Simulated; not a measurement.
# CdS (Hawleyite): a sound gap and some common mistakes

A sound PBE run on CdS (Hawleyite) is set beside faulty ones.

Program: an electronic-structure code. Level of theory: DFT, PBE, plane waves, PAW; PAW set soft_1. Results are calculated unless marked as measured.

## 1. Set-up

Symmetry: F-43m, No. 216, cubic system. The conventional cell has a = 5.833 Å, b = 5.833 Å, c = 5.833 Å, α = 90.00°, β = 90.00°, γ = 90.00°. Nearest to Cd lie 4 S at 2.53 Å. Nearest to S lie 4 Cd at 2.53 Å. Farther neighbours and most contacts between anions are not listed.

The cell and positions come from the Crystallography Open Database and are kept as given unless a step says otherwise.

## 2. The sound run: PBE bands

The cheap functional maps the bands first; the places of the edges decide which points the dearer methods must see.

File input.yaml:

```yaml
crystal:
  lattice:
    - [0.0, 2.9165, 2.9165]
    - [2.9165, 0.0, 2.9165]
    - [2.9165, 2.9165, 0.0]
  atoms:
    - { symbol: Cd, position: [0.0, 0.0, 0.0] }
    - { symbol: S, position: [0.25, 0.25, 0.25] }
kpoints:
  mp_grid: { grid: [8, 8, 8] }
  band_path:
    path:
      - [[0.0, 0.0, 0.0], [-0.5, -0.5, 0.0], [-0.375, -0.375, 0.25]]
      - [[-0.375, 0.0, 0.375], [0.0, 0.0, 0.0], [0.0, 0.0, 0.5], [-0.5, -0.25, 0.25], [-0.5, -0.5, 0.0]]
    npoints: 10
hamiltonian:
  xc: pbe
  pseudopotentials: { kind: paw, paw: { folder: soft_1 } }
scf:
  occupations: { method: fermi_dirac, width: 0.02 }
  n_extra_bands: 4
output:
  eigenvalues: true
  write_density: true
  write_potential: true
  elf: true
  volumetric_format: npy
```

Run with:

```console
dft run input.yaml --threads 3 --pin off --max-ram 92160MiB --backend cuda --events-out ev --progress --plain --runs-dir out --devices 1 --max-vram 13GiB
```

Numbers of over 12 decimals in the logs are rounded to 6 here.

Log:

```text
scf.n_extra_bands = 4 over 13 filled bands (N_el = 26.0): the run solves 17 bands
GPUs: using 1 of 1 available (devices: 1).
Engine: dft, x86_64-unknown-linux-gnu
Pseudopotentials: kind: paw
Pseudopotential: Cd, paw, valence charge 20, recommended cutoff 420 eV (normal), soft_1/Cd.paw
Pseudopotential: S, paw, valence charge 6, recommended cutoff 420 eV (normal), soft_1/S.paw
Functional definition: PBE
  parameter kappa = 0.804
  parameter beta = 0.066725
  exchange = pbe_x(kappa = kappa, mu = beta*pi^2/3)
  correlation = pbe_c(beta = beta)
device memory: the entry about to start is reckoned to put 0.8 GiB on a device that reports 67.0 GiB free (of which the cap on the GPU budget leaves the run 13.0 GiB)
GPU FFT provider: cuFFT
GPU libraries: cuBLAS 13.8.2, cuFFT 12.4.0, cuSOLVER 12.3.4
Crystal: 2 atoms, lattice volume = 49.615 Å³
Basis set: ecut = 420 eV, 941 PW (Γ)
Bands: 17, of which v1, the nominal top of the filled ones, is band 13 counted from 1 (12 counted from 0)
Symmetry: 24 space group operations
Space group: F-43m (ITA 216), of the structure as read, at distance tolerance 3.7e-5 Å
k-points: 29 of 512 (time reversal used)
Non-local potential: Cd, projectors of the file, l = 0: 3, l = 1: 2, l = 2: 2, l = 3: 1
Non-local potential: S, projectors of the file, l = 0: 2, l = 1: 2, l = 2: 1
PAW form: soft (Blöchl's): semilocal exchange-correlation on the pseudo side does not see the compensation charge
PAW one-centre angular grid: Cd, 590 points (default); XC on 64 Gauss nodes
PAW one-centre angular grid: S, 110 points (default); XC on 64 Gauss nodes
Initial density: superposition of atomic densities (chi_scale 0.1, normalization cell, long waves kept (reshape's long-wave potential 0.00 eV rms))
Initial wavefunctions: pseudopotential atomic-orbital guess
GPU buffer pool allocated for 27000 grid points (all kernels)
GPU transforms: local potential and band sums: pruned to the plane-wave sphere, on 27×27×27
Functional: x = pbe(κ = 0.804, μ = 0.219515), c = pbe(β = 0.066725)
SCF iter   1: F=—  HF=-9157.955371 eV  |F-HF|=—  |Δ(HF+E_count)|=         —  Δρ=2.84e-2  dr2=3.52e-1  ethr=3.10e-3  ⟨swp⟩=5.6  Hψ=2711  notcnv=0
preconditioner: auto → none  [insulator: Δε(μ)=1.365 eV  Ē_g=12.600 eV  σ=0.020 eV  W_gap=1.00  n_scr=14 (ndim 8)  ℏωp=22.4 eV  f_vac=0.063  D(μ)=0.00/eV (n_scr^D=0)  ε∞_Penn≈4.2]
SCF iter   2: F=—  HF=-9157.876336 eV  |F-HF|=—  |Δ(HF+E_count)|=   7.90e-2  Δρ=1.18e-2  dr2=3.36e-2  ethr=1.35e-3  ⟨swp⟩=2.2  Hψ=1086  notcnv=0
SCF iter   3: F=—  HF=-9157.877722 eV  |F-HF|=—  |Δ(HF+E_count)|=   1.39e-3  Δρ=4.94e-3  dr2=6.08e-3  ethr=1.29e-4  ⟨swp⟩=2.9  Hψ=806  notcnv=0
SCF iter   4: F=—  HF=-9157.879031 eV  |F-HF|=—  |Δ(HF+E_count)|=   1.31e-3  Δρ=8.11e-4  dr2=4.10e-4  ethr=2.34e-5  ⟨swp⟩=3.0  Hψ=878  notcnv=0
SCF iter   5: F=—  HF=-9157.878980 eV  |F-HF|=—  |Δ(HF+E_count)|=   5.07e-5  Δρ=2.16e-4  dr2=8.80e-6  ethr=1.58e-6  ⟨swp⟩=2.0  Hψ=725  notcnv=0
SCF iter   6: F=—  HF=-9157.879110 eV  |F-HF|=—  |Δ(HF+E_count)|=   1.30e-4  Δρ=3.69e-5  dr2=5.09e-7  ethr=3.39e-8  ⟨swp⟩=2.0  Hψ=754  notcnv=0
SCF iter   7: F=-9157.879110 eV  HF=-9157.879110 eV  |F-HF|=1.09e-8  |Δ(HF+E_count)|=   1.16e-7  Δρ=5.87e-6  dr2=1.15e-8  ethr=3.85e-10  ⟨swp⟩=4.6  Hψ=1992  notcnv=0
SCF 1 converged in 7 iterations: F = -9157.879110 eV  dr2 = 1.15e-8
[...]
device memory: the entry about to start is reckoned to put 0.9 GiB on a device that reports 65.5 GiB free (of which the cap on the GPU budget leaves the run 13.0 GiB)
NSCF: frozen V_eff on 62 k-points, pencils in batches of 32, up to order 76
SCF converged after 7 iterations
Free energy (F): -9157.879110 eV
Harris-Foulkes:  -9157.879110 eV  (|F-HF|=1.09e-8)
Internal energy: -9157.879110 eV  (E = F + TS)
E sigma→0 (E₀):  -9157.879110 eV
Fermi energy:    7.493127 eV
--- Per-component energies (eV) ---
  E_band       = -506.665463
  E_kinetic    = 546.371072
  E_local      = -4038.876285  (includes V_loc(G=0)·N_el)
  E_nonlocal   = 154.533611
  E_hartree    = 1838.340438
  E_xc         = -245.807193
  E_vxc        = -279.205703  (∫ρ·V_xc dr)
  E_paw        = -4707.459796  (= ΣΔE_a)
  E_vpaw       = -566.168952  (= ΣTr[D̂ρ^β])
  E_aug_tail   = 0.000342  (compensation charges beyond the density's cutoff)
  E_ewald      = -2704.981299
  E_smearing   = -0.000000  (= −TS)
  E_closure    = -0.000000  (closes the sum)
  Σ components = -9157.879110   (vs F -9157.879110, Δ=0.00e0)
--- Band table (eV; the first three rows and the last of 29) ---
  k-point 0: bands = [... 9 lower, -0.3312, 6.9098, 6.9098, 6.9098, 8.0542, 13.4376, 13.4376, 13.4376]
  k-point 1: bands = [... 9 lower, -0.3323, 5.8886, 6.7881, 6.7881, 8.8902, 13.1780, 13.6353, 13.6353]
  k-point 2: bands = [... 9 lower, -0.3269, 4.4208, 6.5137, 6.5137, 9.6890, 13.1826, 13.9401, 13.9401]
  k-point 28: bands = [... 9 lower, 0.2989, 3.0135, 4.6469, 4.7254, 12.3333, 12.3385, 14.1350, 14.9420]
```

Elapsed: 9.6 s, on 1 × NVIDIA H100 80GB HBM3 (shared by 6 runs) with 3 threads of AMD EPYC 7R13 (Zen 3), shared host; peak memory 0.9 GiB; 3 s of CPU time.

In the SCF lines HF is the Harris–Foulkes energy and dr2 the Hartree energy of the density residual, in eV; the loop may stop once dr2 is under the threshold and the program's other checks hold. Hψ counts applications of the Hamiltonian.

Numbers from this step:

- filled bands: 13
- gap: 1.144 eV
- valence top at: Γ
- conduction bottom at: Γ
- least direct gap: 1.144 eV

The gap is direct, at Γ.

## 3. Faulty input 1

input.yaml, the sections that differ from step 2:

```yaml
kpoints:
  mp_grid: { grid: [8, 8, 8] }
  band_path:
    path:
      - [0.0, 0.0, 0.0]
      - [-0.5, -0.5, 0.0]
      - [-0.375, -0.375, 0.25]
      - [-0.375, 0.0, 0.375]
      - [0.0, 0.0, 0.5]
      - [-0.5, -0.25, 0.25]
    npoints: 1
scf:
  occupations: { method: fermi_dirac, width: 1.0 }
  n_extra_bands: 12
output:
  eigenvalues: true
# crystal, hamiltonian: as in step 2
```

Log:

```text
[...]
GPUs: using 1 of 1 available (devices: 1).
[...]
GPU FFT provider: cuFFT
GPU libraries: cuBLAS 13.8.2, cuFFT 12.4.0, cuSOLVER 12.3.4
Crystal: 2 atoms, lattice volume = 49.615 Å³
Basis set: ecut = 420 eV, 941 PW (Γ)
Bands: 25, of which v1, the nominal top of the filled ones, is band 13 counted from 1 (12 counted from 0)
[... 1 set-up line left out ...]
[...]
k-points: 29 of 512 (time reversal used)
[...]
GPU buffer pool allocated for 27000 grid points (all kernels)
[...]
SCF iter   1: F=—  HF=-9158.449555 eV  |F-HF|=—  |Δ(HF+E_count)|=         —  Δρ=2.48e-2  dr2=2.24e-1  ethr=3.10e-3  ⟨swp⟩=6.2  Hψ=3392  notcnv=0
[...]
SCF iter   8: F=-9158.402225 eV  HF=-9158.402225 eV  |F-HF|=3.75e-8  |Δ(HF+E_count)|=   3.67e-7  Δρ=4.86e-6  dr2=1.53e-8  ethr=3.85e-10  ⟨swp⟩=5.4  Hψ=2838  notcnv=0
SCF 1 converged in 8 iterations: F = -9158.402225 eV  dr2 = 1.53e-8
[...]
NSCF: frozen V_eff on 6 k-points
SCF converged after 8 iterations
Free energy (F): -9158.402225 eV
[...]
Internal energy: -9156.605196 eV  (E = F + TS)
E sigma→0 (E₀):  -9157.503710 eV
Entropy (-TS):   -1.797029 eV (-898.514 meV/atom)
Fermi energy:    8.388839 eV
[...]
--- Band table (eV; the first three rows and the last of 29) ---
  k-point 0: bands = [... 9 lower, -0.3561, 6.7696, 6.7696, 6.7696, 7.9714, 13.3874, 13.3874, 13.3874, ... 8 higher]
  k-point 1: bands = [... 9 lower, -0.3572, 5.7722, 6.6499, 6.6499, 8.7928, 13.1160, 13.5835, 13.5835, ... 8 higher]
  k-point 2: bands = [... 9 lower, -0.3521, 4.3187, 6.3794, 6.3794, 9.6052, 13.0888, 13.8865, 13.8865, ... 8 higher]
  k-point 28: bands = [... 9 lower, 0.2583, 2.9236, 4.5346, 4.6164, 12.2374, 12.2443, 14.0826, 14.8488, ... 8 higher]
```

It took 7.1 s on 1 × NVIDIA H100 80GB HBM3 (shared by 6 runs) with 3 threads; peak memory 0.88 GiB; 3.3 s of CPU time.

It printed:

* Fermi energy: 8.389 eV
* gap: 1.202 eV
* least direct gap: 1.202 eV

Question: What is the fault?

The run ended normally, though the input holds a fault or crude settings.

The fault: smearing of electronvolts. Such a width moves electrons across the gap and changes the density. The gap by band count reads 1.20 eV against 1.14 eV.

## 4. Faulty input 2

input.yaml, the sections that differ from step 3:

```yaml
kpoints:
  mp_grid: { grid: [1, 1, 1] }
scf:
  occupations: { method: fermi_dirac, width: 0.02 }
  n_extra_bands: 4
# crystal, hamiltonian, output: as in step 3
```

Log:

```text
[...]
GPUs: using 1 of 1 available (devices: 1).
[...]
GPU FFT provider: cuFFT
GPU libraries: cuBLAS 13.8.2, cuFFT 12.4.0, cuSOLVER 12.3.4
Crystal: 2 atoms, lattice volume = 49.615 Å³
Basis set: ecut = 420 eV, 941 PW (Γ)
Bands: 17, of which v1, the nominal top of the filled ones, is band 13 counted from 1 (12 counted from 0)
[... 1 set-up line left out ...]
[...]
k-points: 1
[...]
GPU buffer pool allocated for 27000 grid points (all kernels)
[...]
SCF iter   1: F=—  HF=-9148.922015 eV  |F-HF|=—  |Δ(HF+E_count)|=         —  Δρ=7.79e-2  dr2=5.07e0  ethr=3.10e-3  ⟨swp⟩=5.0  Hψ=92  notcnv=0
[...]
SCF iter  11: F=-9147.180215 eV  HF=-9147.180215 eV  |F-HF|=3.09e-10  |Δ(HF+E_count)|=   5.59e-9  Δρ=1.37e-6  dr2=1.73e-9  ethr=1.13e-11  ⟨swp⟩=1.0  Hψ=53  notcnv=0
SCF 1 converged in 11 iterations: F = -9147.180215 eV  dr2 = 1.73e-9
[...]
SCF converged after 11 iterations
Free energy (F): -9147.180215 eV
[...]
Internal energy: -9147.172568 eV  (E = F + TS)
E sigma→0 (E₀):  -9147.176392 eV
Entropy (-TS):   -0.007647 eV (-3.824 meV/atom)
Fermi energy:    8.745776 eV
[...]
--- Band table (eV) ---
  k-point 0: bands = [... 9 lower, -0.6451, 8.6424, 8.6424, 8.6424, 8.8269, 13.9461, 13.9461, 13.9461]
```

The job ended after 5.8 s (1 × NVIDIA H100 80GB HBM3 (shared by 6 runs) with 3 threads; peak memory 0.81 GiB).

It printed:

```
Fermi energy     : 8.746 eV
gap              : 0.1845 eV
least direct gap : 0.1845 eV
```

**Question.** What is the fault?

The run ended normally, though the input holds a fault or crude settings.

The fault: gap read at the zone centre alone. One k point gives a poor density, and only the levels at Γ. The gap by band count reads 0.18 eV against 1.14 eV.

## 5. Faulty input 3

input.yaml, the sections that differ from step 4:

```yaml
kpoints:
  mp_grid: { grid: [8, 8, 8] }
  band_path:
    path:
      - [0.0, 0.0, 0.0]
      - [-0.5, -0.5, 0.0]
      - [-0.375, -0.375, 0.25]
      - [-0.375, 0.0, 0.375]
      - [0.0, 0.0, 0.5]
      - [-0.5, -0.25, 0.25]
    npoints: 1
scf:
  occupations: { method: fixed }
  n_extra_bands: 4
  max_iter: 3
output:
  eigenvalues: true
  write_density: true
  write_potential: true
  elf: true
  volumetric_format: npy
# crystal, hamiltonian: as in step 4
```

Log:

```text
scf.n_extra_bands = 4 over 13 filled bands (N_el = 26.0): the run solves 17 bands
GPUs: using 1 of 1 available (devices: 1).
[... 9 set-up lines left out ...]
device memory: the entry about to start is reckoned to put 0.8 GiB on a device that reports 59.8 GiB free (of which the cap on the GPU budget leaves the run 13.0 GiB)
GPU FFT provider: cuFFT
GPU libraries: cuBLAS 13.8.2, cuFFT 12.4.0, cuSOLVER 12.3.4
Crystal: 2 atoms, lattice volume = 49.615 Å³
Basis set: ecut = 420 eV, 941 PW (Γ)
Bands: 17, of which v1, the nominal top of the filled ones, is band 13 counted from 1 (12 counted from 0)
[... 2 set-up lines left out ...]
k-points: 29 of 512 (time reversal used)
[... 7 set-up lines left out ...]
GPU buffer pool allocated for 27000 grid points (all kernels)
GPU transforms: local potential and band sums: pruned to the plane-wave sphere, on 27×27×27
[... 1 set-up line left out ...]
iter 1 solved again at ethr=1.35e-3 eV; its pass at ethr=3.10e-3 eV (dr2=3.52e-1 eV) is discarded
SCF iter   1: F=—  HF=-9157.957947 eV  |F-HF|=—  |Δ(HF+E_count)|=         —  Δρ=2.84e-2  dr2=3.51e-1  ethr=1.35e-3  ⟨swp⟩=4.9  Hψ=5933  notcnv=0
preconditioner: auto → none  [insulator: Δε(μ)=1.365 eV  Ē_g=12.601 eV  n_scr=14 (ndim 8)  ℏωp=22.4 eV  f_vac=0.063  ε∞_Penn≈4.2]
SCF iter   2: F=—  HF=-9157.876446 eV  |F-HF|=—  |Δ(HF+E_count)|=   8.15e-2  Δρ=1.16e-2  dr2=3.27e-2  ethr=1.35e-3  ⟨swp⟩=6.0  Hψ=3527  notcnv=0
SCF iter   3: F=—  HF=-9157.878049 eV  |F-HF|=—  |Δ(HF+E_count)|=   1.60e-3  Δρ=4.82e-3  dr2=5.79e-3  ethr=1.26e-4  ⟨swp⟩=4.0  Hψ=3231  notcnv=0
Error: did not converge after 3 iterations: dr2 = 5.79e-3 (threshold 1.00e-7), under the density mixer `msr1`, which `scf.mixing.algorithm: auto` chose by the deck's other keys (type `scf.mixing.algorithm: msr1` to keep it); at k-index 0, counted from 0 in this SCF's own list of k-points, the highest band that the last eigensolve's fill by count filled, 6.881467 eV, and the lowest that it left empty, 8.019465 eV, lay [...]
```

The job ended after 7.2 s (1 × NVIDIA H100 80GB HBM3 (shared by 6 runs) with 3 threads; peak memory 0.85 GiB).

What is the fault?

The run stopped without converging, so none of its numbers is a property of the system.

The program's message: “Error: did not converge after 3 iterations: dr2 = 5.79e-3 (threshold 1.00e-7), under the density mixer `msr1`, which `scf.mixing.algorithm: auto` chose by the deck's other keys (type `scf.mixing.algor …”

The fault: too few SCF iterations. The loop ends before the density is self-consistent.

## 6. Faulty input 4

input.yaml, as its differences from that of step 5:

```diff
@@ -23,10 +23,7 @@
 scf:
-  occupations: { method: fixed }
+  occupations: { method: fermi_dirac, width: 0.05 }
   n_extra_bands: 4
-  max_iter: 3
+  max_iter: 60
 output:
   eigenvalues: true
-  write_density: true
-  write_potential: true
-  elf: true
-  volumetric_format: npy
+total_charge: -1
```

Log:

```text
[...]
GPUs: using 1 of 1 available (devices: 1).
[...]
GPU FFT provider: cuFFT
GPU libraries: cuBLAS 13.8.2, cuFFT 12.4.0, cuSOLVER 12.3.4
Crystal: 2 atoms, lattice volume = 49.615 Å³
Basis set: ecut = 420 eV, 941 PW (Γ)
Bands: 18, of which v1, the nominal top of the filled ones, is band 14 counted from 1 (13 counted from 0)
[... 1 set-up line left out ...]
[...]
k-points: 29 of 512 (time reversal used)
[...]
GPU buffer pool allocated for 27000 grid points (all kernels)
[...]
SCF iter   1: F=—  HF=-9153.622031 eV  |F-HF|=—  |Δ(HF+E_count)|=         —  Δρ=1.93e-1  dr2=2.02e1  ethr=3.10e-3  ⟨swp⟩=6.0  Hψ=2905  notcnv=0
[...]
SCF iter   9: F=-9147.773270 eV  HF=-9147.773270 eV  |F-HF|=6.56e-9  |Δ(HF+E_count)|=   2.14e-7  Δρ=4.13e-6  dr2=9.26e-9  ethr=3.70e-10  ⟨swp⟩=4.4  Hψ=2036  notcnv=0
SCF 1 converged in 9 iterations: F = -9147.773270 eV  dr2 = 9.26e-9
[...]
SCF converged after 9 iterations
Free energy (F): -9147.773270 eV
[...]
Internal energy: -9147.765900 eV  (E = F + TS)
E sigma→0 (E₀):  -9147.769585 eV
Entropy (-TS):   -0.007370 eV (-3.685 meV/atom)
Fermi energy:    10.468017 eV
[...]
--- Band table (eV; the first three rows and the last of 29) ---
  k-point 0: bands = [... 10 lower, 6.8158, 6.8158, 6.8158, 7.5305, 13.0347, 13.0347, 13.0347, 17.5050]
  k-point 1: bands = [... 10 lower, 5.6758, 6.6869, 6.6869, 8.4665, 12.7195, 13.2393, 13.2393, 17.2514]
  k-point 2: bands = [... 10 lower, 4.1748, 6.3988, 6.3988, 9.2513, 12.6584, 13.5357, 13.5357, 16.9905]
  k-point 28: bands = [... 10 lower, 2.7887, 4.3667, 4.4656, 11.7030, 12.1419, 13.6215, 14.2089, 17.6442]
```

Run time: 10 s. Hardware: 1 × NVIDIA H100 80GB HBM3 (shared by 6 runs) with 3 threads; peak memory 0.88 GiB; 3.4 s of CPU time.

It printed:

```
Fermi energy : 10.47 eV
```

**Question.** What is wrong here?

The run ended normally, though the input holds a fault or crude settings.

The fault: a charged cell. The added or removed charge fills or empties states, and the cell is no longer the neutral crystal; it is another system.

## 7. What came out

```
sound run                         : gap 1.14 eV
smearing of electronvolts         : converged, gap 1.20 eV
gap read at the zone centre alone : converged, gap 0.18 eV
too few SCF iterations            : not converged
a charged cell                    : converged
```

2 of the 4 faulty inputs ran to the end and printed a gap: a normal exit is no proof of a sound input, and warnings, forces and pressure in the log are worth a look.

[Paths, hosts, dates, memory and timing lines, banners, echoed tables and standing remarks are left out of the program output.]

[Logs are printed without paths, hosts, clocks, repeated set-up lines and the standing remarks that a program may print on its own settings, such as how far it seeks lower states.]

[Runs of the session that timed out or met a known fault of the program may be left out.]

[Cells called generated may have been cut or substituted from an entry of the Crystallography Open Database or the Materials Project.]

[Hosts, paths, dates, database ids (printed as entryN), source tags and the programs' standing remarks are cut or masked in the printed files.]
